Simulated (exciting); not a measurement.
**MgI2: the I L₃ edge from the Bethe–Salpeter equation**

How far do the exchange and direct terms reshape the I L₃ edge of MgI2?

Calculated with exciting sodium; X-ray absorption, core-level Bethe-Salpeter equation, exchange and statically screened direct term, Tamm-Dancoff, all-electron LAPW+lo PBE.

This is a report of a sequence of runs, with most program output left out.

The database entry behind the starting cell has ideal inner coordinates that were not refined, so it need not match the best structure at ambient conditions.

## Step 1: Starting point

The structure is trigonal, space group P-3m1 (No. 164). The conventional cell has a = 4.140 Å, b = 4.140 Å, c = 6.880 Å, α = 90.00°, β = 90.00°, γ = 120.00°. Nearest to I lie 3 Mg at 2.94 Å. Mg has 6 I at 2.94 Å nearest. Farther neighbours and most contacts between anions are not listed.

Coordinates:

```xyz
3
Lattice="4.1400 0.0000 0.0000 -2.0700 3.5853 0.0000 0.0000 0.0000 6.8800" Properties=species:S:1:pos:R:3 pbc="T T T"
I     2.0700    1.1951    5.1600
I     0.0000    2.3902    1.7200
Mg    0.0000    0.0000    0.0000
```

Differences between curves are given as r.m.s. difference over r.m.s. height.

## Step 2: Ground state

The species files are the program's own, with muffin-tin radii set in the input.

input.xml reads:

```
<input>
  <title>MgI2</title>
  <structure speciespath="." autormt="false" epslat="1.0e-5">
    <crystal>
      <basevect>7.8234661545 0.0000000000 0.0000000000</basevect>
      <basevect>-3.9117330773 6.7753204355 0.0000000000</basevect>
      <basevect>0.0000000000 0.0000000000 13.0013157350</basevect>
    </crystal>
    <species speciesfile="I.xml" rmt="2.300">
      <atom coord="0.6666666667 0.3333333333 0.7500000000"/>
      <atom coord="0.3333333333 0.6666666667 0.2500000000"/>
    </species>
    <species speciesfile="Mg.xml" rmt="2.300">
      <atom coord="0.0000000000 0.0000000000 0.0000000000"/>
    </species>
  </structure>
  <groundstate do="fromscratch" xctype="GGA_PBE" ngridk="4 4 2" rgkmax="7" gmaxvr="14" nempty="8" swidth="0.001" maxscl="100" epsengy="1e-5"/>
</input>
```

Launch:

```
> OMP_NUM_THREADS=1 mpirun -n 2 exciting
```

The job ended after 27 s (2 MPI ranks of Arm Neoverse V1, shared host).

The warnings file holds hints only, no warning.

The mesh shows a gap of 3.50 eV. Core levels (Dirac, from the valence top):

```
atom  level  energy (eV)
   I  2s1/2      -5084.3
   I  2p1/2      -4769.7
   I  2p3/2      -4471.0
   I  3s1/2      -1020.9
   I  3p1/2       -890.9
   I  3p3/2       -834.6
   I  3d3/2       -605.7
   I  3d5/2       -593.9
   I  4s1/2       -173.8
   I  4p1/2       -128.4
   I  4p3/2       -117.5
```

## Step 3: A richer basis for the empty states

Each species file gets more local orbitals, built from u and its energy derivative at 0.15 Ha and u at 0.9 Ha.

input.xml is that of step 2.

SPECIES.xml, added lines reads:

```
<lo l="L">  <!-- L = 0, 1, 2 -->
  <wf matchingOrder="0" trialEnergy="0.1500" searchE="false"/>
  <wf matchingOrder="1" trialEnergy="0.1500" searchE="false"/>
  <wf matchingOrder="0" trialEnergy="0.9000" searchE="false"/>
</lo>
```

Launch:

```
> OMP_NUM_THREADS=1 mpirun -n 2 exciting
```

It took 27 s on 2 MPI ranks.

Against the first ground state the total energy moves by -5 meV an atom and the gap by 0.00 eV.

## Step 4: Screening, kernels and BSE for I atom 1

The absorber has nearest neighbours 3 Mg at 2.94 Å (site symmetry 3m).

Edit input.xml of step 3 so:

```diff
@@ -16,3 +16,19 @@
   </structure>
-  <groundstate do="fromscratch" xctype="GGA_PBE" ngridk="4 4 2" rgkmax="7" gmaxvr="14" nempty="8" swidth="0.001" maxscl="100" epsengy="1e-5"/>
+  <groundstate do="skip" xctype="GGA_PBE" ngridk="4 4 2" rgkmax="7" gmaxvr="14" nempty="8" swidth="0.001" maxscl="100" epsengy="1e-5"/>
+  <xs xstype="BSE" ngridk="4 4 2" ngridq="4 4 2" vkloff="0.097 0.273 0.493" rgkmax="7" nempty="39" gqmax="3" lmaxapwwf="5" lmaxemat="3" broad="0.05659" tevout="true">
+    <energywindow intv="163.991 165.608" points="439"/>
+    <screening screentype="full" nempty="65"/>
+    <BSE xas="true" xasspecies="1" xasatom="1" xasedge="L3" bsetype="singlet" nstlxas="1 35"/>
+    <qpointset>
+      <qpoint>0 0 0</qpoint>
+    </qpointset>
+    <plan>
+      <doonly task="xsgeneigvec"/>
+      <doonly task="writepmatxs"/>
+      <doonly task="scrgeneigvec"/>
+      <doonly task="scrwritepmat"/>
+      <doonly task="screen"/>
+      <doonly task="scrcoulint"/>
+    </plan>
+  </xs>
 </input>
```

input.xml for the exchange start (cutoff and plan only) reads:

```
  gqmax="2"
  <plan>
    <doonly task="exccoulint"/>
  </plan>
```

input.xml for the last start (plan only) reads:

```
  <plan>
    <doonly task="bse"/>
  </plan>
```

Launch:

```
> OMP_NUM_THREADS=1 mpirun -n 2 exciting
> OMP_NUM_THREADS=1 mpirun -n 2 exciting
> OMP_NUM_THREADS=2 exciting
```

Wall time 24 min (2 MPI ranks).

Wall time by task: xsgeneigvec 6 s, writepmatxs 9.4 s, scrgeneigvec 4.7 s, scrwritepmat 3.2 s, screen 2.8 min, scrcoulint 5.2 min, exccoulint 14 min, bse 78 s.

The I L₃ spectrum of I atom 1 (energy from the Kohn–Sham onset, core level to the lowest empty state found on the meshes used, 4474.43 eV; the ground-state mesh sets it, and the shifted mesh has its lowest transition 0.03 eV above it; Im ε scaled to the maximum of the singlet run; cut below the end of the band set):

| E (eV) | isotropic | ε ⊥ c | ε ∥ c |
| --- | --- | --- | --- |
| -12.0 | 0.03 | 0.03 | 0.03 |
| -11.5 | 0.03 | 0.03 | 0.03 |
| -11.0 | 0.04 | 0.03 | 0.04 |
| -10.5 | 0.04 | 0.04 | 0.04 |
| -10.0 | 0.04 | 0.04 | 0.04 |
| -9.5 | 0.04 | 0.04 | 0.04 |
| -9.0 | 0.05 | 0.05 | 0.05 |
| -8.5 | 0.05 | 0.05 | 0.05 |
| -8.0 | 0.06 | 0.06 | 0.06 |
| -7.5 | 0.06 | 0.06 | 0.06 |
| -7.0 | 0.07 | 0.07 | 0.07 |
| -6.5 | 0.07 | 0.07 | 0.07 |
| -6.0 | 0.08 | 0.08 | 0.08 |
| -5.5 | 0.09 | 0.09 | 0.09 |
| -5.0 | 0.11 | 0.11 | 0.11 |
| -4.5 | 0.12 | 0.12 | 0.12 |
| -4.0 | 0.14 | 0.14 | 0.14 |
| -3.5 | 0.17 | 0.17 | 0.17 |
| -3.0 | 0.21 | 0.21 | 0.21 |
| -2.5 | 0.26 | 0.26 | 0.26 |
| -2.0 | 0.33 | 0.33 | 0.33 |
| -1.5 | 0.42 | 0.42 | 0.42 |
| -1.0 | 0.52 | 0.52 | 0.52 |
| -0.5 | 0.62 | 0.62 | 0.62 |
| 0.0 | 0.72 | 0.72 | 0.72 |
| 0.5 | 0.82 | 0.82 | 0.82 |
| 1.0 | 0.90 | 0.90 | 0.90 |
| 1.5 | 0.94 | 0.94 | 0.93 |
| 2.0 | 0.94 | 0.94 | 0.93 |
| 2.5 | 0.91 | 0.91 | 0.91 |
| 3.0 | 0.88 | 0.88 | 0.89 |
| 3.5 | 0.87 | 0.87 | 0.88 |
| 4.0 | 0.88 | 0.87 | 0.89 |
| 4.5 | 0.90 | 0.89 | 0.90 |
| 5.0 | 0.92 | 0.91 | 0.92 |
| 5.5 | 0.93 | 0.93 | 0.94 |
| 6.0 | 0.94 | 0.93 | 0.95 |
| 6.5 | 0.94 | 0.94 | 0.95 |
| 7.0 | 0.95 | 0.95 | 0.95 |
| 7.5 | 0.96 | 0.96 | 0.96 |
| 8.0 | 0.97 | 0.97 | 0.96 |
| 8.5 | 0.97 | 0.98 | 0.96 |
| 9.0 | 0.98 | 1.00 | 0.96 |
| 9.5 | 0.99 | 1.01 | 0.97 |
| 10.0 | 1.00 | 1.01 | 0.98 |
| 10.5 | 0.99 | 1.00 | 0.99 |
| 11.0 | 0.98 | 0.98 | 0.99 |
| 11.5 | 0.96 | 0.96 | 0.98 |
| 12.0 | 0.95 | 0.94 | 0.97 |
| 12.5 | 0.94 | 0.93 | 0.95 |
| 13.0 | 0.92 | 0.92 | 0.94 |
| 13.5 | 0.90 | 0.90 | 0.91 |
| 14.0 | 0.88 | 0.88 | 0.88 |
| 14.5 | 0.85 | 0.85 | 0.84 |
| 15.0 | 0.82 | 0.82 | 0.80 |
| 15.5 | 0.78 | 0.79 | 0.77 |
| 16.0 | 0.75 | 0.76 | 0.74 |
| 16.5 | 0.72 | 0.72 | 0.71 |
| 17.0 | 0.68 | 0.68 | 0.68 |

Maxima (height): 1.7 eV (0.94) and 10.0 eV (1.00).

The Hamiltonian has 4480 rows. The lowest groups of eigenvalues and the brightest ones, on the scale above (the program counts from the shifted mesh's onset, 0.03 eV higher). Core spinors bring spin-forbidden partners, so dark means forbidden by spin or by symmetry, and the shifted mesh splits states that symmetry would keep together:

```csv
energy (eV),states within 10 meV,relative strength
-0.971,4,0.94
-0.916,4,0.97
-0.745,4,0.39
-0.410,4,0.064
-0.310,4,0.059
-0.272,4,0.073
0.689,4,0.55
0.740,4,0.53
0.767,4,1.00
0.856,4,0.91
9.653,4,0.54
```

## Step 5: Independent particles

Edit input.xml of step 4 so:

```diff
@@ -20,3 +20,3 @@
     <screening screentype="full" nempty="65"/>
-    <BSE xas="true" xasspecies="1" xasatom="1" xasedge="L3" bsetype="singlet" nstlxas="1 35"/>
+    <BSE xas="true" xasspecies="1" xasatom="1" xasedge="L3" bsetype="IP" nstlxas="1 35"/>
     <qpointset>
@@ -25,8 +25,3 @@
     <plan>
-      <doonly task="xsgeneigvec"/>
-      <doonly task="writepmatxs"/>
-      <doonly task="scrgeneigvec"/>
-      <doonly task="scrwritepmat"/>
-      <doonly task="screen"/>
-      <doonly task="scrcoulint"/>
+      <doonly task="bse"/>
     </plan>
```

Launch:

```
> OMP_NUM_THREADS=2 exciting
```

Wall time 1.5 s (2 threads).

Maxima (height): 15.1 eV (1.11). Against the singlet run the r.m.s. difference is 33 %. Moving the earlier curve by +3.6 eV leaves 13 %. The highest maximum lies at 15.1 eV (1.11), against 10.0 eV (1.00).

## Step 6: Exchange alone

Edit input.xml of step 5 so:

```diff
@@ -20,3 +20,3 @@
     <screening screentype="full" nempty="65"/>
-    <BSE xas="true" xasspecies="1" xasatom="1" xasedge="L3" bsetype="IP" nstlxas="1 35"/>
+    <BSE xas="true" xasspecies="1" xasatom="1" xasedge="L3" bsetype="RPA" nstlxas="1 35"/>
     <qpointset>
```

Launch:

```
> OMP_NUM_THREADS=2 exciting
```

The job ended after 78 s (2 threads).

Maxima (height): 15.1 eV (1.11). The spectrum is that of the independent-particle run within 1 %.

## Step 7: Direct term alone

Edit input.xml of step 6 so:

```diff
@@ -20,3 +20,3 @@
     <screening screentype="full" nempty="65"/>
-    <BSE xas="true" xasspecies="1" xasatom="1" xasedge="L3" bsetype="RPA" nstlxas="1 35"/>
+    <BSE xas="true" xasspecies="1" xasatom="1" xasedge="L3" bsetype="triplet" nstlxas="1 35"/>
     <qpointset>
```

Launch:

```
> OMP_NUM_THREADS=2 exciting
```

Run time: 81 s. Hardware: 2 threads.

Maxima (height): 1.7 eV (0.94) and 10.0 eV (1.00). The spectrum is that of the singlet run within 1 %.

## Step 8: Shipped basis

Changed against the first singlet run: added local orbitals (Ha) from 0.9 to none.

Edit input.xml of step 7 so:

```diff
@@ -18,5 +18,5 @@
   <xs xstype="BSE" ngridk="4 4 2" ngridq="4 4 2" vkloff="0.097 0.273 0.493" rgkmax="7" nempty="39" gqmax="3" lmaxapwwf="5" lmaxemat="3" broad="0.05659" tevout="true">
-    <energywindow intv="163.991 165.608" points="439"/>
+    <energywindow intv="163.992 165.609" points="439"/>
     <screening screentype="full" nempty="65"/>
-    <BSE xas="true" xasspecies="1" xasatom="1" xasedge="L3" bsetype="triplet" nstlxas="1 35"/>
+    <BSE xas="true" xasspecies="1" xasatom="1" xasedge="L3" bsetype="singlet" nstlxas="1 35"/>
     <qpointset>
@@ -25,3 +25,8 @@
     <plan>
-      <doonly task="bse"/>
+      <doonly task="xsgeneigvec"/>
+      <doonly task="writepmatxs"/>
+      <doonly task="scrgeneigvec"/>
+      <doonly task="scrwritepmat"/>
+      <doonly task="screen"/>
+      <doonly task="scrcoulint"/>
     </plan>
```

input.xml for the exchange start (cutoff and plan only) reads:

```
  gqmax="2"
  <plan>
    <doonly task="exccoulint"/>
  </plan>
```

input.xml for the last start (plan only) reads:

```
  <plan>
    <doonly task="bse"/>
  </plan>
```

Launch:

```
> OMP_NUM_THREADS=1 mpirun -n 2 exciting
> OMP_NUM_THREADS=1 mpirun -n 2 exciting
> OMP_NUM_THREADS=2 exciting
```

Run time: 23 min. Hardware: 2 MPI ranks.

Wall time by task: xsgeneigvec 5.6 s, writepmatxs 9 s, scrgeneigvec 4.2 s, scrwritepmat 2.8 s, screen 2.6 min, scrcoulint 4.8 min, exccoulint 14 min, bse 72 s.

The spectrum is that of the singlet run within 1 %. 

```csv
E (eV),first run,this run
-11.0,0.04,0.03
-10.0,0.04,0.04
-9.0,0.05,0.05
-8.0,0.06,0.05
-7.0,0.07,0.07
-6.0,0.08,0.08
-5.0,0.11,0.10
-4.0,0.14,0.14
-3.0,0.21,0.20
-2.0,0.33,0.32
-1.0,0.52,0.50
0.0,0.72,0.70
1.0,0.90,0.88
2.0,0.94,0.93
3.0,0.88,0.88
4.0,0.88,0.87
5.0,0.92,0.91
6.0,0.94,0.93
7.0,0.95,0.94
8.0,0.97,0.96
9.0,0.98,0.98
10.0,1.00,1.00
11.0,0.98,0.98
12.0,0.95,0.95
13.0,0.92,0.92
14.0,0.88,0.88
15.0,0.82,0.81
16.0,0.75,0.75
17.0,0.68,0.68
```

## Step 9: The levels of theory side by side

```csv
level,curve passes 0.15 (eV),highest maximum (eV),its height
IP,-1.0,15.1,1.11
RPA,-1.0,15.1,1.11
direct only,-3.8,10.0,1.00
singlet,-3.8,10.0,1.00
```

| E (eV) | IP | RPA | direct only | singlet |
| --- | --- | --- | --- | --- |
| -12.0 | 0.02 | 0.02 | 0.03 | 0.03 |
| -11.0 | 0.02 | 0.02 | 0.04 | 0.04 |
| -10.0 | 0.03 | 0.03 | 0.04 | 0.04 |
| -9.0 | 0.03 | 0.03 | 0.05 | 0.05 |
| -8.0 | 0.03 | 0.03 | 0.06 | 0.06 |
| -7.0 | 0.04 | 0.04 | 0.07 | 0.07 |
| -6.0 | 0.05 | 0.05 | 0.08 | 0.08 |
| -5.0 | 0.05 | 0.05 | 0.11 | 0.11 |
| -4.0 | 0.07 | 0.07 | 0.14 | 0.14 |
| -3.0 | 0.08 | 0.08 | 0.21 | 0.21 |
| -2.0 | 0.11 | 0.11 | 0.33 | 0.33 |
| -1.0 | 0.15 | 0.15 | 0.52 | 0.52 |
| 0.0 | 0.23 | 0.23 | 0.72 | 0.72 |
| 1.0 | 0.33 | 0.33 | 0.90 | 0.90 |
| 2.0 | 0.47 | 0.47 | 0.94 | 0.94 |
| 3.0 | 0.61 | 0.61 | 0.88 | 0.88 |
| 4.0 | 0.67 | 0.67 | 0.88 | 0.88 |
| 5.0 | 0.70 | 0.70 | 0.92 | 0.92 |
| 6.0 | 0.75 | 0.75 | 0.94 | 0.94 |
| 7.0 | 0.79 | 0.79 | 0.95 | 0.95 |
| 8.0 | 0.84 | 0.84 | 0.97 | 0.97 |
| 9.0 | 0.90 | 0.90 | 0.98 | 0.98 |
| 10.0 | 0.95 | 0.95 | 1.00 | 1.00 |
| 11.0 | 1.02 | 1.02 | 0.98 | 0.98 |
| 12.0 | 1.06 | 1.06 | 0.95 | 0.95 |
| 13.0 | 1.08 | 1.08 | 0.92 | 0.92 |
| 14.0 | 1.10 | 1.10 | 0.88 | 0.88 |
| 15.0 | 1.11 | 1.11 | 0.82 | 0.82 |
| 16.0 | 1.09 | 1.09 | 0.75 | 0.75 |
| 17.0 | 1.06 | 1.06 | 0.68 | 0.68 |

## Step 10: What came out

```yaml
absorber_and_edge: I L₃, atom 1
surroundings: nearest neighbours 3 Mg at 2.94 Å (site symmetry 3m)
first_bright_state: -0.97 eV from the Kohn–Sham onset, on this mesh
highest_maximum: 10.0 eV
cost_of_the_bse_run: 24 min on 2 MPI ranks of Arm Neoverse V1, shared host; the last task ran on as many threads
```

In words: Is a core exciton bound? Yes on this mesh: the first bright state (over 5 % of the brightest) lies at -0.97 eV from the Kohn–Sham onset. Changing the added local orbitals (Ha) from 0.9 to none alters the spectrum by 1 % r.m.s. Exchange alone changes the independent-particle spectrum by 0.0 % r.m.s. Leaving exchange out of the full kernel changes the spectrum by 0.0 % r.m.s. Binding energies aren't converged on 32 k points, and fine structure above the first lines is partly noise of the mesh. Exchange and the short-range direct term aren't converged in the kernel cutoff. The zero comes from the unshifted 4×4×2 ground-state mesh; it is exact only where the band minimum lies on that mesh. The conduction states carry no spin here, so the exchange coupling to the spinor core hole is only partly held. This core level is treated alone, with no coupling to its spin–orbit partner. The Kohn–Sham onset, 4474 eV, is no photon energy (tabulated edge of the element: 4557 eV): the scale needs a rigid shift. No quasiparticle correction widens the gap or stretches the bands. Vibrations and energy-dependent lifetimes are left out. The structure is a published determination, not relaxed.

[Logs are printed without paths, hosts, clocks, repeated set-up lines and the standing remarks that a program may print on its own settings, such as how far it seeks lower states.]

[Hosts, paths, dates, database ids (printed as entryN), source tags and the programs' standing remarks are cut or masked in the printed files.]
